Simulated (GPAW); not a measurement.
# Optical spectrum of BaAg2As2, level by level

How far do the settings move the optical read-outs of BaAg2As2?

Program: GPAW 26.7.0. Level of theory: DFT, PBE, plane-wave PAW (GPAW data sets), scalar-relativistic, RPA, optical limit. Results are calculated unless marked as measured.

### 1. Starting point

Symmetry: I4/mmm, No. 139, tetragonal system. The conventional cell has a = 4.603 Å, b = 4.603 Å, c = 10.867 Å, α = 90.00°, β = 90.00°, γ = 90.00°. Ba has 10 As at 3.49 to 4.18 Å and 8 Ag at 3.56 Å nearest. Nearest to Ag lie 4 As at 2.72 Å and 4 Ag at 3.25 Å and 4 Ba at 3.56 Å. As has 1 As at 2.52 Å and 4 Ag at 2.72 Å and 5 Ba at 3.49 to 4.18 Å nearest. Farther neighbours are not listed.

As a file:

```cif
data_structure
_symmetry_space_group_name_H-M 'I4/mmm'
_symmetry_Int_Tables_number 139
_cell_length_a 4.6025
_cell_length_b 4.6025
_cell_length_c 10.8672
_cell_angle_alpha 90.000
_cell_angle_beta 90.000
_cell_angle_gamma 90.000
_cell_volume 230.20
loop_
_atom_site_label
_atom_site_type_symbol
_atom_site_symmetry_multiplicity
_atom_site_Wyckoff_symbol
_atom_site_fract_x
_atom_site_fract_y
_atom_site_fract_z
_atom_site_occupancy
Ba1 Ba 2 a 0.00000 0.00000 0.00000 1
Ag1 Ag 4 d 0.50000 0.00000 0.25000 1
As1 As 4 e 0.50000 0.50000 0.11580 1
```

### 2. Ground state

The self-consistent density comes first; it also tells whether there is a gap, which decides the occupations and the need for a Drude term.

This step: DFT, PBE, plane-wave PAW (GPAW data sets), scalar-relativistic, ground state (GPAW 26.7.0).

File gs.py:

```python
from ase import Atoms
from ase.dft.bandgap import bandgap
from gpaw import GPAW, PW, FermiDirac

atoms = Atoms(['Ba', 'Ag', 'Ag', 'As', 'As'],
              cell=[[-2.301250000000, 2.301250000000, 5.433600000000],
                    [2.301250000000, -2.301250000000, 5.433600000000],
                    [2.301250000000, 2.301250000000, -5.433600000000]],
              scaled_positions=[[0.000000000000, 0.000000000000, 0.000000000000],
                                [0.250000000000, 0.750000000000, 0.500000000000],
                                [0.750000000000, 0.250000000000, 0.500000000000],
                                [0.615800000000, 0.615800000000, 0.000000000000],
                                [0.384200000000, 0.384200000000, 0.000000000000]],
              pbc=[True, True, True])
atoms.calc = GPAW(mode=PW(500), xc='PBE', kpts={'size': (7, 7, 7), 'gamma': True},
                  occupations=FermiDirac(0.05), maxiter=150, txt='gs.txt')
print('energy (eV)', atoms.get_potential_energy())
print('Fermi level (eV)', atoms.calc.get_fermi_level())
print('valence electrons', atoms.calc.get_number_of_electrons())
print('gap (eV)', bandgap(atoms.calc, output=None)[0])
print('direct gap (eV)', bandgap(atoms.calc, direct=True, output=None)[0])
atoms.calc.write('gs.gpw')
```

On the command line:

```console
> OMP_NUM_THREADS=1 python gs.py
```

Numbers of over 12 decimals in the logs are rounded to 6 here.

Output:

```text
__  _  _
 | _ |_)|_||  |
 |__||  | ||/\| - 26.7.0

Versions:
  Python: 3.12.14
  ASE:    3.29.0
  Numpy:  2.5.5
  Scipy:  1.18.1
  Libxc:  7.0.0

Input parameters:
  mode=PW(ecut=500.0),
  kpts=MonkhorstPack(size=(7, 7, 7), gamma=True),
  maxiter=150,
  occupations=Occupations(name='fermi-dirac', width=0.05, fixmagmom=False),
  xc=XC(name='PBE')

Diagonalizing LCAO Hamiltonian
Converting LCAO to pw mode

       As

[...]
| band index |      eig [eV] | occ [0-2] |
|          0 |       -47.678 |     2.000 |
|        ... |               |           |
|         20 |         3.860 |     2.000 |
|         21 |         4.027 |     2.000 |
[...]
|         35 |        13.545 |     0.000 |
|         36 |        15.447 |     0.000 |

No gap
No difference between direct/indirect transitions

--- standard output ---
energy (eV) -19.311756
Fermi level (eV) 8.299088
valence electrons 54.0
gap (eV) 0.0
direct gap (eV) 0.0
[key lines of the parts left out:]
Converged in 9 steps
Free energy:     -19.320174
dipole moment: (-29.171814, -29.171814, 3.163329)  # |e|*Ang
```

Wall time 2.4 min (1 thread of Arm Neoverse V1, shared host); peak memory 0.29 GiB.

Read-outs, printed or worked out from the files:

- energy: -19.31 eV
- Fermi energy: 8.299 eV
- electrons: 54

There are states at the Fermi level within the smearing, so the occupations stay smeared and the carriers get a Drude term.

### 3. Bands for the response

The response needs many more empty bands than the density does.

This step: DFT, PBE, plane-wave PAW (GPAW data sets), scalar-relativistic, bands at fixed density (GPAW 26.7.0).

File nscf.py:

```python
from ase.dft.bandgap import bandgap
from gpaw import GPAW, FermiDirac

calc = GPAW('gs.gpw').fixed_density(kpts={'size': (10, 10, 10), 'gamma': True}, nbands=71, convergence={'bands': 65},
                                    occupations=FermiDirac(0.05), txt='nscf.txt')
print('gap (eV)', bandgap(calc, output=None)[0])
print('direct gap (eV)', bandgap(calc, direct=True, output=None)[0])
print('top band over the Fermi level (eV)', min(calc.get_eigenvalues(kpt=k)[64] for k in range(len(calc.get_ibz_k_points()))) - calc.get_fermi_level())
calc.write('full.gpw', mode='all')
```

On the command line:

```console
> OMP_NUM_THREADS=1 python nscf.py
```

Output:

```text
Diagonalizing LCAO Hamiltonian
Converting LCAO to pw mode
convergence criteria:
- Maximum integral of absolute [eigenst]ate change: 4e-08 eV^2 / valence electron
maximum number of iterations: 150

SCF iterations
|iter     |      energy | eigst |  dens |
|iter:   1||             | +3.15 |       |
|iter:   2||             | +1.87 |       |
|iter:   3||             | +0.72 |       |
[...]
|iter:  19||             | -6.80 |       |
|iter:  20||             | -7.19 |       |
|iter:  21||             | -7.64c|       |
SCF steps: 21
  __  _  _
 | _ |_)|_||  |
 |__||  | ||/\| - 26.7.0

Versions:
  Python: 3.12.14
  ASE:    3.29.0
  Numpy:  2.5.5
  Scipy:  1.18.1
  Libxc:  7.0.0

Input parameters:
  mode=PW(ecut=500.0),
  convergence={'bands': 65},
  gpts=array([35, 35, 35]),
  kpts=MonkhorstPack(size=(10, 10, 10), gamma=True),
  maxiter=150,
  nbands=71,
  occupations=Occupations(name='fermi-dirac', width=0.05, fixmagmom=False),
  parallel={},
  xc=XC(name='PBE')

--- standard output ---
gap (eV) 0.0
direct gap (eV) 0.0
top band over the Fermi level (eV) 20.238342
```

Wall time 22 min (1 thread); peak memory 0.65 GiB.

### 4. Dielectric function, RPA

Local fields let the induced charge screen the field inside the cell, which as a rule lowers ε, most along directions where the density is uneven.

This step: DFT, PBE, plane-wave PAW (GPAW data sets), scalar-relativistic, RPA, optical limit (GPAW 26.7.0).

File df.py:

```python
from gpaw.response.df import DielectricFunction

df = DielectricFunction('full.gpw', frequencies={'type': 'nonlinear', 'domega0': 0.03, 'omega2': 8},
                        ecut=60,
                        eta=0.2,
                        nbands=65,
                        rate=0.1,
                        txt='df.txt')
for direction in ['x', 'z']:
    df.get_dielectric_function(xc='RPA', direction=direction, filename=f'df_{direction}.csv')
```

On the command line:

```console
> OMP_NUM_THREADS=1 python df.py
```

Output:

```text
Using integrator: PointIntegrator
NonLinearFrequencyDescriptor(from 0.000 to 79.533 eV, 519 points)
Nonperiodic BCs:  [False False False]
Using integrator: PointIntegrator
NonLinearFrequencyDescriptor(from 0.000 to 79.533 eV, 519 points)
Nonperiodic BCs:  [False False False]
Using integrator: PointIntegrator

Calculating chi0 body with:
    Ground state adapter containing:
    Number of spins: 1
    Number of kpoints: 1000
    Number of irreducible kpoints: 102
    Number of completely occupied states: 25
    Number of partially occupied states: 29

[...]
Integral kind: spectral function wings

Calculating drude chi0 with:
    Number of frequency points:519
    Plasma frequency decay rate: 0.1 eV

    Ground state adapter containing:
    Number of spins: 1
    Number of kpoints: 1000
    Number of irreducible kpoints: 102
    Number of completely occupied states: 25
    Number of partially occupied states: 29

Symmetries of q_c:
    Direct symmetries (Uq -> q): 16
    Indirect symmetries (TUq -> q): 0
In total 16 allowed symmetries.

102 groups of equivalent kpoints. 89.8% reduction.

Integral kind: intraband
Plasma frequency:
[[2.2 +0.j 0.  +0.j 0.  +0.j]
 [0.  +0.j 2.2 +0.j 0.  +0.j]
 [0.  +0.j 0.  +0.j 3.71-0.j]]
```

It took 4.6 min on 1 thread; peak memory 0.62 GiB.

Sum at mesh points, not converged in k. The Im ε by photon energy; read off at these points:

```csv
photon energy (eV),E ∥ x,E ∥ z
0.50,16.6,48.1
1.00,7.14,33.6
1.50,9.34,23.8
2.00,8.14,13.2
2.50,9.35,10.1
2.78,10.5,9.65
3.00,9.95,9.38
3.50,9.72,7.72
4.00,9.01,6.82
4.50,8.95,6.13
5.00,7.51,6.03
5.50,6.14,5.32
6.00,5.45,5.31
6.50,5.04,4.86
7.00,4.40,3.97
7.50,3.78,3.71
8.00,3.56,3.08
8.50,2.88,2.51
9.00,2.62,2.07
9.50,2.22,1.74
10.00,1.80,1.48
10.50,1.52,1.42
11.00,1.37,1.24
11.50,1.11,1.08
12.00,0.967,0.941
12.50,0.930,0.945
13.00,0.883,0.857
13.50,0.877,0.794
14.00,0.824,0.798
14.50,0.846,0.849
15.00,0.839,0.852
15.50,0.923,0.841
16.00,0.938,0.812
16.50,0.906,0.789
17.00,0.852,0.739
17.50,0.876,0.776
18.00,0.859,0.780
18.50,0.848,0.755
19.00,0.874,0.765
19.50,0.822,0.773
20.00,0.713,0.733
```

### 5. ALDA kernel

The adiabatic LDA kernel adds short-range exchange and correlation to the response; in crystals it binds no excitons.

This step: DFT, PBE, plane-wave PAW (GPAW data sets), scalar-relativistic, linear-response TDDFT with the ALDA kernel, optical limit (GPAW 26.7.0).

Changes to df.py since step 4:

```diff
@@ -9,2 +9,2 @@
 for direction in ['x', 'z']:
-    df.get_dielectric_function(xc='RPA', direction=direction, filename=f'df_{direction}.csv')
+    df.get_dielectric_function(xc='ALDA', direction=direction, filename=f'df_{direction}.csv')
```

On the command line:

```console
> OMP_NUM_THREADS=1 python df.py
```

Output:

```text
Using integrator: PointIntegrator
NonLinearFrequencyDescriptor(from 0.000 to 79.533 eV, 519 points)
Nonperiodic BCs:  [False False False]
Using integrator: PointIntegrator
NonLinearFrequencyDescriptor(from 0.000 to 79.533 eV, 519 points)
Nonperiodic BCs:  [False False False]
Using integrator: PointIntegrator

Calculating chi0 body with:
    Ground state adapter containing:
    Number of spins: 1
    Number of kpoints: 1000
    Number of irreducible kpoints: 102
    Number of completely occupied states: 25
    Number of partially occupied states: 29

[...]
Integral kind: spectral function wings

Calculating drude chi0 with:
    Number of frequency points:519
    Plasma frequency decay rate: 0.1 eV

    Ground state adapter containing:
    Number of spins: 1
    Number of kpoints: 1000
    Number of irreducible kpoints: 102
    Number of completely occupied states: 25
    Number of partially occupied states: 29

Symmetries of q_c:
    Direct symmetries (Uq -> q): 16
    Indirect symmetries (TUq -> q): 0
In total 16 allowed symmetries.

102 groups of equivalent kpoints. 89.8% reduction.

Integral kind: intraband
Plasma frequency:
[[2.2 +0.j 0.  +0.j 0.  +0.j]
 [0.  +0.j 2.2 +0.j 0.  +0.j]
 [0.  +0.j 0.  +0.j 3.71-0.j]]
```

Elapsed: 4.7 min, on 1 thread; peak memory 1.6 GiB.

The runs together, line E ∥ x. Im ε, E ∥ x against photon energy; read off at these points:

```csv
photon energy (eV),base run,ALDA kernel
0.50,16.6,16.6
1.00,7.14,7.24
1.50,9.34,9.56
2.00,8.14,8.39
2.50,9.35,9.80
2.78,10.5,11.0
3.00,9.95,10.4
3.50,9.72,10.2
4.00,9.01,9.43
4.50,8.95,9.20
5.00,7.51,7.64
5.50,6.14,6.32
6.00,5.45,5.61
6.50,5.04,5.18
7.00,4.40,4.49
7.50,3.78,3.83
8.00,3.56,3.56
8.50,2.88,2.86
9.00,2.62,2.57
9.50,2.22,2.16
10.00,1.80,1.74
10.50,1.52,1.49
11.00,1.37,1.36
11.50,1.11,1.11
12.00,0.967,0.969
12.50,0.930,0.947
13.00,0.883,0.907
13.50,0.877,0.913
14.00,0.824,0.862
14.50,0.846,0.886
15.00,0.839,0.889
15.50,0.923,0.989
16.00,0.938,0.993
16.50,0.906,0.959
17.00,0.852,0.906
17.50,0.876,0.937
18.00,0.859,0.915
18.50,0.848,0.894
19.00,0.874,0.904
19.50,0.822,0.850
20.00,0.713,0.741
```

The most distinct maxima of the Im ε, E ∥ x (base run) lie at 1.56 and 2.78 eV, the highest at 2.78 eV. 

### 6. What came out

In words: The carriers' damping of 0.1 eV is typed, not computed; it shapes the response at the lowest energies. Spin-orbit coupling is left out although heavy atoms are present. The curves end at 20 eV, about where the summed bands run out. In this version of GPAW the matrix elements of the optical limit are incomplete, which can lower ε − 1 by up to a tenth where first-row anions or d states rule, and shift it by more in d metals. GPAW's carrier term has the form −ωp²/(ω + i·rate)², which damps like twice the rate and fails at low energy, so the curves leave the lowest energies out. In the base run the sum runs over mesh points 0.19 Å⁻¹ apart with no interpolation, so peaks are partly noise of the mesh, and the Drude plasma energy, a sum over the Fermi surface, isn't converged.

[Machine, clock and banner lines and Python warnings are left out of the logs.]

[Logs are printed without paths, hosts, clocks, repeated set-up lines and the standing remarks that a program may print on its own settings, such as how far it seeks lower states.]

[Hosts, paths, dates, database ids (printed as entryN), source tags and the programs' standing remarks are cut or masked in the printed files.]
